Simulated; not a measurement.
## CaO (Fm-3m): V_Ca-I_O, q = +1

One charge state (+1) of a complex in CaO (Fm-3m), run in a cell of 54 host atoms with 1 site emptied and I put on another atom's site.

Calculated with an electronic-structure code; plane-wave PAW DFT, r2SCAN; relaxation and single points of a defect supercell at fixed charge in a uniform background.

### 1. Starting point

The cell holds 53 atoms: 26 Ca, 26 O and 1 I. Cell: a = 10.173 Å, b = 10.173 Å, c = 10.173 Å, α = 60.0°, β = 60.0°, γ = 60.0°. It derives from CaO (space group Fm-3m). Nearest the centre at fractional (0.583, 0.583, 0.417): I28 at 1.20 Å, O32 at 2.68 Å, O44 at 2.68 Å, O34 at 2.68 Å, Ca35 at 2.68 Å, O46 at 2.68 Å, Ca47 at 2.68 Å, Ca45 at 2.68 Å. The cell carries charge +1.

Coordinates:

```xyz
53
Lattice="0.0000 7.1931 7.1931 7.1931 0.0000 7.1931 7.1931 7.1931 0.0000" Properties=species:S:1:pos:R:3 pbc="T T T"
Ca    0.0000    0.0000    0.0000
O     2.3977    2.3977    2.3977
Ca    2.3977    2.3977    0.0000
O     4.7954    4.7954    2.3977
Ca    4.7954    4.7954    0.0000
O     7.1931    7.1931    2.3977
Ca    2.3977    0.0000    2.3977
O     4.7954    2.3977    4.7954
Ca    4.7954    2.3977    2.3977
O     7.1931    4.7954    4.7954
Ca    7.1931    4.7954    2.3977
O     9.5908    7.1931    4.7954
Ca    4.7954    0.0000    4.7954
O     7.1931    2.3977    7.1931
Ca    7.1931    2.3977    4.7954
O     9.5908    4.7954    7.1931
Ca    9.5908    4.7954    4.7954
O    11.9885    7.1931    7.1931
Ca    0.0000    2.3977    2.3977
O     2.3977    4.7954    4.7954
Ca    2.3977    4.7954    2.3977
O     4.7954    7.1931    4.7954
Ca    4.7954    7.1931    2.3977
O     7.1931    9.5908    4.7954
Ca    2.3977    2.3977    4.7954
O     4.7954    4.7954    7.1931
Ca    4.7954    4.7954    4.7954
I     7.1931    7.1931    7.1931
Ca    7.1931    7.1931    4.7954
O     9.5908    9.5908    7.1931
Ca    4.7954    2.3977    7.1931
O     7.1931    4.7954    9.5908
Ca    7.1931    4.7954    7.1931
O     9.5908    7.1931    9.5908
Ca    9.5908    7.1931    7.1931
O    11.9885    9.5908    9.5908
Ca    0.0000    4.7954    4.7954
O     2.3977    7.1931    7.1931
Ca    2.3977    7.1931    4.7954
O     4.7954    9.5908    7.1931
Ca    4.7954    9.5908    4.7954
O     7.1931   11.9885    7.1931
Ca    2.3977    4.7954    7.1931
O     4.7954    7.1931    9.5908
Ca    4.7954    7.1931    7.1931
O     7.1931    9.5908    9.5908
Ca    7.1931    9.5908    7.1931
O     9.5908   11.9885    9.5908
Ca    4.7954    4.7954    9.5908
O     7.1931    7.1931   11.9885
O     9.5908    9.5908   11.9885
Ca    9.5908    9.5908    9.5908
O    11.9885   11.9885   11.9885
```

Screening for the image-charge correction: ε∞ = 3.85, ε0 = 16.67, computed on the host (DFPT, PBEsol, on the r2SCAN cell), and a cell off the functional's own equilibrium shifts the ionic part.

The cell's shortest repeat is 10.2 Å.

The total moment is held at 2 μB.

### 2. Geometry, r2SCAN

Random displacements of about 0.05 Å break the site symmetry at the start, so that the relaxation can reach a distorted minimum if there is one. Forces are taken at one point at (¼, ¼, ¼). The cell holds 1 electron fewer than the neutral one, with a uniform background that keeps it neutral on the whole. The moment is locked at 2 μB to get this spin state; other moments, where tried, are runs of their own.

qp1_M2.relax/input.yaml

```yaml
crystal:
  lattice:
    - [0.0, 2.39769239, 2.39769239]
    - [2.39769239, 0.0, 2.39769239]
    - [2.39769239, 2.39769239, 0.0]
  atoms:
    - { symbol: Ca, position: [0.0, 0.0, 0.0] }
    - { symbol: O, position: [0.5, 0.5, 0.5] }
  supercell: [3, 3, 3]
  defects: [{ vacancy: 50 }, { substitution: { at: 27, symbol: I } }]
total_charge: 1
basis:
  ecutwfc: 500
  xc_grid: 2
hamiltonian:
  xc: r2scan
  pseudopotentials: { kind: paw, paw: { folder: soft_1 } }
kpoints:
  mp_grid: { grid: [1, 1, 1], shift: [0.25, 0.25, 0.25] }
magnetization:
  spin_polarized: true
  initial_magnetization: 2
  spin_locking: { lock_magnetization: hard }
scf:
  occupations: { method: fixed }
  max_iter: 80
output:
  forces: true
  charged_corrections:
    epsilon: 3.85
    static_epsilon: 16.67
    defect_position: [0.583333, 0.583333, 0.416667]
relax:
  f_tol: 0.02
  max_steps: 80
  random_displacement: { amplitude: 0.05, seed: 7000 }
checkpoint:
  write: "../qp1_M2.relax.run"
  compress: false
  write_wavefunctions: true
  write_every: 100000
```

On the command line:

```bash
$ dft run input.yaml --threads 4 --pin off --max-ram 15073MiB --backend cpu --events-out ev --progress --plain --runs-dir out
```

Numbers of over 12 decimals in the logs are rounded to 6 here.

Log:

```text
[... repeated set-up lines and file paths are left out, and long positions are rounded to six places ...]
Warning: This run holds its total moment fixed (magnetization.spin_locking.lock_magnetization: hard) and mixes its density by anderson or broyden (scf.mixing.algorithm, typed or taken by auto). [...]
Engine: dft, aarch64-unknown-linux-gnu
Pseudopotentials: kind: paw
Pseudopotential: Ca, paw, valence charge 10, recommended cutoff 500 eV (meta_gga), soft_1/Ca.paw
Pseudopotential: O, paw, valence charge 6, recommended cutoff 500 eV (meta_gga), soft_1/O.paw
Pseudopotential: I, paw, valence charge 17, recommended cutoff 500 eV (meta_gga), soft_1/I.paw
Functional definition: r2SCAN
  parameter k0 = 0.174
  parameter k1 = 0.065
  parameter a1 = 4.9479
  exchange = r2scan_x(k0 = k0, k1 = k1, a1 = a1)
  correlation = r2scan_c
Crystal: 53 atoms, lattice volume = 744.345 Å³
Basis set: ecut = 500 eV, 18883 PW (Γ), exchange–correlation on 150×150×150 points (8 copies of the dense FFT grid, shifted against one another)
Bands: 270, of which v1, the nominal top of the filled ones, is band 216 counted from 1 (215 counted from 0)
Symmetry: 1 space group operations
k-points: 1
Non-local potential: Ca, projectors of the file, l = 0: 3, l = 1: 2, l = 2: 2
Non-local potential: O, projectors of the file, l = 0: 2, l = 1: 2, l = 2: 1
Non-local potential: I, projectors of the file, l = 0: 2, l = 1: 2, l = 2: 2, l = 3: 1
PAW form: soft (Blöchl's): semilocal exchange-correlation on the pseudo side does not see the compensation charge
PAW frozen core: Ca, regenerated for the run's functional (the file was generated under x = pbe(κ = 0.804, μ = 0.219515), c = pbe(β = 0.066725))
PAW frozen core: O, regenerated for the run's functional (the file was generated under x = pbe(κ = 0.804, μ = 0.219515), c = pbe(β = 0.066725))
PAW frozen core: I, regenerated for the run's functional (the file was generated under x = pbe(κ = 0.804, μ = 0.219515), c = pbe(β = 0.066725))
PAW one-centre angular grid: Ca, 302 points (default); XC on 160 Gauss nodes
PAW one-centre angular grid: O, 302 points (default); XC on 160 Gauss nodes
PAW one-centre angular grid: I, 590 points (default); XC on 160 Gauss nodes
Initial density: superposition of atomic densities (chi_scale 0.1, normalization cell, long waves kept (reshape's long-wave potential 0.10 eV rms))
Starting moments: Σ|m| = 2 μB on 53 of 53 sites
Initial wavefunctions: pseudopotential atomic-orbital guess
Functional: x = r2scan, c = r2scan; τ floored in thin density (d = 2e-4 eV/Å³)
SCF iter   1: F=—  HF=-69779.829718 eV  |F-HF|=—  |Δ(HF+E_count)|=         —  Δρ=5.19e-2 (↑4.28e-2 ↓5.19e-2)  dr2=7.40e1  dr2_τ=4.56e-1  dr2_m=7.44e-1  M=2.000 μB ∫|m|=2.149 μB  β_m=1.20  ethr=3.10e-3  ⟨swp⟩=13.0  Hψ=2918  notcnv=0  defer=100
preconditioner: auto → Resta (q_TF=auto, 2.492 Å⁻¹)  ε∞=3.1  [insulator: Δε(μ)=0.172 eV  Ē_g=18.054 eV  n_scr=180 (ndim 8)  ℏωp=26.2 eV  f_vac=0.001  ε∞_Penn≈3.1]
spin=Collinear: Resta preconditioning applied to the charge; magnetization (m = ρ↑ − ρ↓) channel mixes plain (no charge-response kernel on spin).
SCF iter   2: F=—  HF=-69770.148927 eV  |F-HF|=—  |Δ(HF+E_count)|=    9.68e0  Δρ=2.17e-2 (↑2.06e-2 ↓2.17e-2)  dr2=1.68e1  dr2_τ=2.55e-1  dr2_m=1.23e-1  M=2.000 μB ∫|m|=2.292 μB  β_m=1.20  ethr=3.10e-3  ⟨swp⟩=5.5  Hψ=1261  notcnv=0  defer=103  κ⁻¹=1.0e0(r=1)
SCF iter   3: F=—  HF=-69768.634964 eV  |F-HF|=—  |Δ(HF+E_count)|=    1.51e0  Δρ=1.78e-2 (↑1.30e-2 ↓1.78e-2)  dr2=8.39e0  dr2_τ=7.50e-2  dr2_m=2.18e-1  M=2.000 μB ∫|m|=2.363 μB  β_m=1.20  ethr=3.10e-3  ⟨swp⟩=4.0  Hψ=759  notcnv=0  defer=103  κ⁻¹=7.1e-2(r=2)
SCF iter   4: F=—  HF=-69768.788746 eV  |F-HF|=—  |Δ(HF+E_count)|=   1.54e-1  Δρ=1.89e-2 (↑9.49e-3 ↓1.89e-2)  dr2=4.76e0  dr2_τ=1.16e-1  dr2_m=6.47e-1  M=2.000 μB ∫|m|=2.368 μB  β_m=1.20  ethr=1.94e-3  ⟨swp⟩=3.5  Hψ=651  notcnv=0  defer=103  κ⁻¹=7.0e-2(r=3)
SCF iter   5: F=—  HF=-69769.305771 eV  |F-HF|=—  |Δ(HF+E_count)|=   5.17e-1  Δρ=2.12e-2 (↑6.25e-3 ↓2.12e-2)  dr2=5.78e0  dr2_τ=9.42e-2  dr2_m=7.03e-1  M=2.000 μB ∫|m|=2.437 μB  β_m=1.20  ethr=1.10e-3  ⟨swp⟩=3.0  Hψ=779  notcnv=0  defer=103  κ⁻¹=2.5e-2(r=4)
SCF iter   6: F=—  HF=-69769.321377 eV  |F-HF|=—  |Δ(HF+E_count)|=   1.56e-2  Δρ=8.06e-3 (↑4.00e-3 ↓8.06e-3)  dr2=9.86e-1  dr2_τ=1.47e-2  dr2_m=8.39e-2  M=2.000 μB ∫|m|=2.345 μB  β_m=1.20  ethr=1.10e-3  ⟨swp⟩=2.5  Hψ=637  notcnv=0  defer=104  κ⁻¹=6.7e-3(r=5)
SCF iter   7: F=—  HF=-69769.436258 eV  |F-HF|=—  |Δ(HF+E_count)|=   1.15e-1  Δρ=1.19e-2 (↑2.83e-3 ↓1.19e-2)  dr2=1.62e0  dr2_τ=2.93e-2  dr2_m=2.37e-1  M=2.000 μB ∫|m|=2.384 μB  β_m=1.20  ethr=2.28e-4  ⟨swp⟩=3.5  Hψ=783  notcnv=0  defer=104  κ⁻¹=5.2e-3(r=6)
SCF iter   8: F=—  HF=-69769.421724 eV  |F-HF|=—  |Δ(HF+E_count)|=   1.45e-2  Δρ=6.70e-3 (↑2.27e-3 ↓6.70e-3)  dr2=5.77e-1  dr2_τ=9.30e-3  dr2_m=6.63e-2  M=2.000 μB ∫|m|=2.357 μB  β_m=1.20  ethr=2.28e-4  ⟨swp⟩=2.0  Hψ=554  notcnv=0  defer=104  κ⁻¹=6.1e-4(r=7)
SCF iter   9: F=—  HF=-69769.419780 eV  |F-HF|=—  |Δ(HF+E_count)|=   1.94e-3  Δρ=3.26e-3 (↑1.58e-3 ↓3.26e-3)  dr2=1.30e-1  dr2_τ=2.64e-3  dr2_m=1.49e-2  M=2.000 μB ∫|m|=2.357 μB  β_m=1.20  ethr=1.33e-4  ⟨swp⟩=3.0  Hψ=617  notcnv=0  defer=104  κ⁻¹=4.9e-4(r=8)
SCF iter  10: F=—  HF=-69769.432736 eV  |F-HF|=—  |Δ(HF+E_count)|=   1.30e-2  Δρ=2.20e-3 (↑6.40e-4 ↓2.20e-3)  dr2=5.42e-2  dr2_τ=9.55e-4  dr2_m=7.40e-3  M=2.000 μB ∫|m|=2.360 μB  β_m=1.20  ethr=3.01e-5  ⟨swp⟩=4.0  Hψ=642  notcnv=0  defer=104  κ⁻¹=6.7e-4(r=8)
SCF iter  11: F=—  HF=-69769.432422 eV  |F-HF|=—  |Δ(HF+E_count)|=   3.13e-4  Δρ=1.97e-3 (↑5.96e-4 ↓1.97e-3)  dr2=4.64e-2  dr2_τ=7.55e-4  dr2_m=5.83e-3  M=2.000 μB ∫|m|=2.357 μB  β_m=1.20  ethr=1.25e-5  ⟨swp⟩=2.5  Hψ=560  notcnv=0  defer=104  κ⁻¹=3.2e-4(r=8)
SCF iter  12: F=—  HF=-69769.434042 eV  |F-HF|=—  |Δ(HF+E_count)|=   1.62e-3  Δρ=1.32e-3 (↑3.22e-4 ↓1.32e-3)  dr2=1.82e-2  dr2_τ=3.86e-4  dr2_m=2.97e-3  M=2.000 μB ∫|m|=2.359 μB  β_m=1.20  ethr=1.08e-5  ⟨swp⟩=2.0  Hψ=670  notcnv=0  defer=104  κ⁻¹=2.0e-4(r=8)
SCF iter  13: F=—  HF=-69769.433988 eV  |F-HF|=—  |Δ(HF+E_count)|=   5.38e-5  Δρ=5.78e-4 (↑2.21e-4 ↓5.78e-4)  dr2=3.96e-3  dr2_τ=7.47e-5  dr2_m=4.73e-4  M=2.000 μB ∫|m|=2.358 μB  β_m=1.20  ethr=4.22e-6  ⟨swp⟩=2.0  Hψ=502  notcnv=0  defer=104  κ⁻¹=7.6e-5(r=8)
SCF iter  14: F=—  HF=-69769.435858 eV  |F-HF|=—  |Δ(HF+E_count)|=   1.87e-3  Δρ=3.57e-4 (↑1.47e-4 ↓3.57e-4)  dr2=1.58e-3  dr2_τ=2.96e-5  dr2_m=1.65e-4  M=2.000 μB ∫|m|=2.359 μB  β_m=1.20  ethr=9.18e-7  ⟨swp⟩=2.5  Hψ=639  notcnv=0  defer=103  κ⁻¹=3.1e-5(r=8)
[...]
SCF iter   2: F=—  HF=-69778.353782 eV  |F-HF|=—  |Δ(HF+E_count)|=   9.15e-4  Δρ=9.21e-5 (↑9.21e-5 ↓8.15e-5)  dr2=3.17e-4  dr2_τ=4.54e-6  dr2_m=5.09e-6  M=2.000 μB ∫|m|=2.285 μB  β_m=1.20  ethr=3.19e-7  ⟨swp⟩=2.0  Hψ=1015  notcnv=0  defer=104  κ⁻¹=1.0e0(r=1)
SCF iter   3: F=—  HF=-69778.353763 eV  |F-HF|=—  |Δ(HF+E_count)|=   1.85e-5  Δρ=7.01e-5 (↑5.43e-5 ↓7.01e-5)  dr2=9.81e-5  dr2_τ=1.66e-6  dr2_m=2.92e-6  M=2.000 μB ∫|m|=2.286 μB  β_m=1.20  ethr=7.33e-8  ⟨swp⟩=2.0  Hψ=880  notcnv=0  defer=104  κ⁻¹=6.7e-2(r=2)
SCF iter   4: F=—  HF=-69778.355193 eV  |F-HF|=—  |Δ(HF+E_count)|=   1.43e-3  Δρ=3.09e-5 (↑3.09e-5 ↓2.93e-5)  dr2=2.60e-5  dr2_τ=4.71e-7  dr2_m=1.48e-7  M=2.000 μB ∫|m|=2.286 μB  β_m=1.20  ethr=2.27e-8  ⟨swp⟩=2.0  Hψ=926  notcnv=0  defer=104  κ⁻¹=1.9e-2(r=3)
SCF iter   5: F=—  HF=-69778.355191 eV  |F-HF|=—  |Δ(HF+E_count)|=   1.54e-6  Δρ=1.88e-5 (↑1.61e-5 ↓1.88e-5)  dr2=6.41e-6  dr2_τ=1.40e-7  dr2_m=2.82e-7  M=2.000 μB ∫|m|=2.286 μB  β_m=1.20  ethr=6.01e-9  ⟨swp⟩=2.5  Hψ=881  notcnv=0  defer=104  κ⁻¹=1.3e-3(r=4)
SCF iter   6: F=—  HF=-69778.355192 eV  |F-HF|=—  |Δ(HF+E_count)|=   3.73e-7  Δρ=9.92e-6 (↑7.79e-6 ↓9.92e-6)  dr2=1.49e-6  dr2_τ=2.70e-8  dr2_m=4.76e-8  M=2.000 μB ∫|m|=2.286 μB  β_m=1.20  ethr=1.48e-9  ⟨swp⟩=2.0  Hψ=879  notcnv=0  defer=104  κ⁻¹=2.2e-4(r=5)
SCF iter   7: F=—  HF=-69778.355192 eV  |F-HF|=—  |Δ(HF+E_count)|=   2.24e-7  Δρ=3.49e-6 (↑2.50e-6 ↓3.49e-6)  dr2=2.05e-7  dr2_τ=4.01e-9  dr2_m=1.10e-8  M=2.000 μB ∫|m|=2.286 μB  β_m=1.20  ethr=3.44e-10  ⟨swp⟩=2.0  Hψ=880  notcnv=0  defer=104  κ⁻¹=7.1e-5(r=6)
SCF iter   8: F=-69778.355192 eV  HF=-69778.355192 eV  |F-HF|=1.70e-8  |Δ(HF+E_count)|=   3.22e-8  Δρ=1.48e-6 (↑1.39e-6 ↓1.48e-6)  dr2=3.13e-8  dr2_τ=7.54e-10  dr2_m=2.30e-10  M=2.000 μB ∫|m|=2.286 μB  ethr=2.31e-11  ⟨swp⟩=4.0  Hψ=1570  notcnv=0
SCF 13 converged in 8 iterations: F = -69778.355192 eV  dr2 = 3.13e-8
relax step  13: F+E_penalty+E_count = -69778.35519210 eV  Δ(F+E_penalty+E_count) = -2.467e-4 eV  max|allowed force component| = 7.692e-3 eV/Å  Δτ_max = 0.0058 Å  (8 SCF iters, accepted)
NSCF: frozen V_eff on 1 k-points
the band table was solved once a step of the walk had ended and its energy, with any forces and stress, was formed, with the checks that follow a solve (2460 applications of the Hamiltonian). They found nothing against the state; [...]
iter 1 solved again at ethr=7.27e-12 eV; its pass at ethr=3.10e-3 eV (dr2=3.14e-8 eV) is discarded
SCF iter   1: F=—  HF=-69778.355192 eV  |F-HF|=—  |Δ(HF+E_count)|=         —  Δρ=1.48e-6 (↑1.39e-6 ↓1.48e-6)  dr2=3.13e-8  dr2_τ=7.54e-10  dr2_m=2.30e-10  M=2.000 μB ∫|m|=2.286 μB  β_m=1.20  ethr=7.27e-12  ⟨swp⟩=1.0  Hψ=1502  notcnv=0
SCF iter   2: F=-69778.355192 eV  HF=-69778.355192 eV  |F-HF|=1.11e-8  |Δ(HF+E_count)|=   1.00e-8  Δρ=1.07e-6 (↑1.07e-6 ↓1.07e-6)  dr2=1.81e-8  dr2_τ=4.14e-10  dr2_m=1.74e-11  M=2.000 μB ∫|m|=2.286 μB  ethr=7.25e-12  ⟨swp⟩=3.0  Hψ=1142  notcnv=0
SCF 14 converged in 2 iterations: F = -69778.355192 eV  dr2 = 1.81e-8
NSCF: frozen V_eff on 1 k-points
the band table was solved once a step of the walk had ended and its energy, with any forces and stress, was formed, with the checks that follow a solve (1803 applications of the Hamiltonian). They found nothing against the state; [...]
SCF converged after 2 iterations
Stability not checked: this state was not tested for a lower state beside it, because the mixer in use, unlike msr1, does not test its closes by its own steps (another_mixer; see scf.mixing.algorithm and scf.lower_state_search)
Magnetization: 2.0000 μB (217.0000 up, 215.0000 down)
Absolute magnetization: 2.2847 μB (∫|ρ↑−ρ↓|, with the PAW one-centre terms)
Spin contamination: 0.0131 ħ² per cell (⟨S²⟩ above its minimum at these occupations)
Per-site moments (μB) at R_I (Å): [(8.690868543919264e-5, 0.921735), (6.895917998118878e-6, 0.987451), (-2.7853854067680526e-5, 0.987382), [... 50 left out ...]
Free energy (F): -69778.355192 eV
Harris-Foulkes:  -69778.355192 eV  (|F-HF|=1.11e-8)
Internal energy: -69778.355192 eV  (E = F + TS)
E sigma→0 (E₀):  -69778.355192 eV
Fermi energy:    8.049966 (↑ 8.049966, ↓ 7.818888) eV
--- Per-component energies (eV) ---
  E_band       = -3243.475752
  E_kinetic    = 11250.471542
  E_local      = -25066.817696  (includes V_loc(G=0)·N_el)
  E_nonlocal   = 3786.227689
  E_hartree    = 8578.556252
  E_xc         = -5299.861594
  E_vxc        = -7521.394197  (∫ρ·V_xc dr)
  E_paw        = -31731.398097  (= ΣΔE_a)
  E_vpaw       = -3310.382455  (= ΣTr[D̂ρ^β])
  E_aug_tail   = 0.006265  (compensation charges beyond the density's cutoff)
  E_vtau       = 461.300192  (kinetic-family band-sum trace: ∫τ·v_τ [+ j·A + Jᵃ·Aᵃ] dr)
  E_ewald      = -31289.044870
  E_core_change = -6.494683  (= ΣΔE_core)
  E_smearing   = -0.000000  (= −TS)
  E_closure    = -0.000000  (closes the sum)
  E_deformation_potential = 19.222270  (in the stress; not in F)
  Σ components = -69778.355192   (vs F -69778.355192, Δ=0.00e0)
--- Forces (eV/Å), atoms counted from 1 ---
  atom   1  Ca    -0.00035371    -0.00055977     0.00721450
  atom   2  O      0.00347065     0.00278825     0.00096064
  [... 25 atoms left out ...]
  atom  28  I     -0.00365090    -0.00622547     0.00475699
  [... 3 atoms left out ...]
  atom  32  O      0.00220555     0.00606663     0.00052931
  atom  33  Ca     0.00234292    -0.00445533     0.00252397
  atom  34  O      0.00011600     0.00239713     0.00037657
  atom  35  Ca     0.00203206     0.00058238     0.00130964
  [... 8 atoms left out ...]
  atom  44  O      0.00372071     0.00177255     0.00031484
  atom  45  Ca    -0.00378162     0.00405781     0.00163663
  atom  46  O      0.00083892     0.00169005     0.00085572
  atom  47  Ca    -0.00066151     0.00114502     0.00027609
  [... 1 atom left out ...]
  atom  49  Ca    -0.00044555    -0.00196736     0.00449668
  [... 4 atoms left out ...]
  max |Σ_I F_I| component: 6.02e-2 eV/Å
--- Charged-cell corrections in eV (Makov–Payne, q = +1.000 e, ε = 16.670) ---
  F (periodic)     = -69778.355192  (uncorrected; the corrections below are reported, never added to it)
  E_corr1          = +0.137647  (monopole, q²α_M/2εL)
  F Makov-Payne    = -69778.217545  (F + E_corr1; no measured alignment; for a localised charge, not one spread in a band: unchecked)
  no potential alignment in this run, which stands beside a crystal: run the host's input off dft write-host-input, and read the two finished runs by dft place-levels (neither reads a slab, a wire or a sheet, whose cell leaves a vacuum)
--- Band table (eV) ---
  k-point 0 ↑: bands = ["-38.1634", "-38.1395", "-38.0281", "-38.0262", [... 262 left out ...] "15.9166", "15.9678", "15.9987", "16.0542"]
  k-point 0 ↓: bands = ["-37.9978", "-37.9971", "-37.9292", "-37.9273", [... 262 left out ...] "15.9390", "15.9840", "16.0144", "16.0711"]
--- Relaxed structure (13 steps of the walk, 13 accepted, 0 SCFs on fresh bases) ---
  F+E_penalty+E_count = -69778.35519210 eV   max|allowed force component| = 7.692e-3 eV/Å
  atoms:
    - { symbol: Ca, position: [-0.001001, -0.001111, 0.000969] }
    - { symbol: O, position: [0.164250, 0.164147, 0.168813] }
    [... 25 atoms left out ...]
    - { symbol: I, position: [0.623718, 0.623569, 0.375947] }
    [... 3 atoms left out ...]
    - { symbol: O, position: [0.482931, 0.843938, 0.155979] }
    - { symbol: Ca, position: [0.317177, 0.676092, 0.323667] }
    - { symbol: O, position: [0.482711, 0.843987, 0.517122] }
    - { symbol: Ca, position: [0.317274, 0.676232, 0.682725] }
    [... 8 atoms left out ...]
    - { symbol: O, position: [0.844035, 0.482843, 0.156005] }
    - { symbol: Ca, position: [0.676164, 0.317072, 0.323676] }
    - { symbol: O, position: [0.844068, 0.482628, 0.517118] }
    - { symbol: Ca, position: [0.676321, 0.317161, 0.682740] }
    [... 1 atom left out ...]
    - { symbol: Ca, position: [0.664218, 0.664108, 0.001580] }
    [... 4 atoms left out ...]
```

Run time: 10 min. Hardware: 4 threads of Arm Neoverse V1, shared host; peak memory 3.1 GiB; 40 min of CPU time.

The steps of the relaxation:

| step | energy less that of the first step (eV) | largest force component (eV/Å) |
| --- | --- | --- |
| 1 | 0.0000 | 7.8576 |
| 2 | -4.7042 | 2.9400 |
| 3 | -6.1606 | 2.2594 |
| 4 | -6.8772 | 1.8883 |
| 5 | -7.3644 | 1.6353 |
| 6 | -7.7763 | 1.8067 |
| 7 | -8.1698 | 1.7426 |
| 8 | -8.5056 | 1.4144 |
| 9 | -8.7609 | 0.8366 |
| 10 | -8.9050 | 0.2479 |
| 11 | -8.9153 | 0.1370 |
| 12 | -8.9189 | 0.0210 |
| 13 | -8.9191 | 0.0077 |

The atoms that moved most (Å, from the sites as typed, ahead of the random displacement, the mean shift of all atoms taken out):

| atom | dx | dy | dz | length |
| --- | --- | --- | --- | --- |
| I28 | -0.003 | -0.002 | 1.775 | 1.775 |
| O34 | 0.201 | -0.001 | -0.052 | 0.207 |
| O46 | -0.001 | 0.200 | -0.052 | 0.207 |
| O32 | 0.000 | -0.200 | -0.050 | 0.206 |
| O44 | -0.199 | 0.000 | -0.050 | 0.206 |
| Ca45 | -0.186 | -0.001 | -0.053 | 0.193 |
| Ca33 | -0.001 | -0.186 | -0.052 | 0.193 |
| Ca47 | 0.000 | 0.185 | -0.051 | 0.192 |

The largest force component ends at 0.0077 eV/Å, within the tolerance of 0.02 eV/Å. The energy fell by 8.92 eV, counted from the randomly displaced start.

Neighbours of the ideal centre at the end:

| atom | distance (Å) |
| --- | --- |
| I28 | 0.580 |
| O34 | 2.841 |
| O32 | 2.841 |
| O46 | 2.842 |
| O44 | 2.842 |
| Ca35 | 2.867 |
| Ca47 | 2.867 |
| Ca33 | 2.869 |
| Ca45 | 2.869 |

[end of part 1 of 2]

[Logs are printed without paths, hosts, clocks, repeated set-up lines and the standing remarks that a program may print on its own settings, such as how far it seeks lower states.]

[Hosts, paths, dates, database ids (printed as entryN), source tags and the programs' standing remarks are cut or masked in the printed files.]

[A defect's name tells the site on which it was built; relaxed atoms can leave that site.]

[For some hosts the program warned that the k-mesh of the response run may be too coarse for force constants and the static dielectric constant; such warnings are not shown here.]
